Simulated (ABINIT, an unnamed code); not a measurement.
Planning a run of ABINIT 10.8.3 on ZrSe2 (P-3m1). The input:

```
acell 3*1.0 Angstrom
rprim 
  3.765999999623 0.000000000087 0.000000000000
  -1.882999999887 3.261451670282 0.000000000000
  0.000000000000 0.000000000000 6.150000000000
ntypat 2
znucl 40 34
natom 3
typat 1 2 2
xred 
  -0.000000000000 -0.000000000000 0.000000000000
  0.666666666667 0.333333333333 0.741954167904
  0.333333333333 0.666666666667 0.258045832096
pp_dirpath "pseudos"
pseudos "Zr.upf, Se.upf"
ecut 39
ngkpt 3 3 2
nshiftk 1
shiftk 0 0 0
kptopt 1
chksymbreak 0
istwfk *1
occopt 1
irdwfk 1
optdriver 4
nband 219
gwcalctyp 0
ecutsigx 39
symsigma 1
nkptgw 2
kptgw 
  0.0000000000 0.0000000000 0.0000000000
  0.3333333333 0.0000000000 0.5000000000
bdgw 
  20 24
  21 24
ecuteps 6.5
irdscr 1
ppmodel 2
indata_prefix "in"
outdata_prefix "out"
tmpdata_prefix "tmp"
```

```sh
OMP_NUM_THREADS=1 mpirun -n 8 abinit run.abi > log
```

Estimate wall time and host memory on 8 MPI ranks of Arm Neoverse V2, shared host.

It took 15 s; on shared hardware allow 7.6 s to 30 s. Peak host memory was 1.7 GiB.

[Paths, hosts, dates, memory and timing lines, banners, echoed tables and standing remarks are left out of the program output.]

[Logs are printed without paths, hosts, clocks, repeated set-up lines and the standing remarks that a program may print on its own settings, such as how far it seeks lower states.]

[Runs of the session that timed out or met a known fault of the program may be left out.]

[Hosts, paths, dates, database ids (printed as entryN), source tags and the programs' standing remarks are cut or masked in the printed files.]

[G0W0 gaps are taken among the corrected bands and points alone; a level outside them can change the order at an edge.]

[Where the unnamed code stands beside ABINIT at settings called matched, ABINIT's density can come from a denser mesh and the files from another edition; pairs whose starting gaps differed by over 0.03 eV were left out, so agreement reads better than it is.]
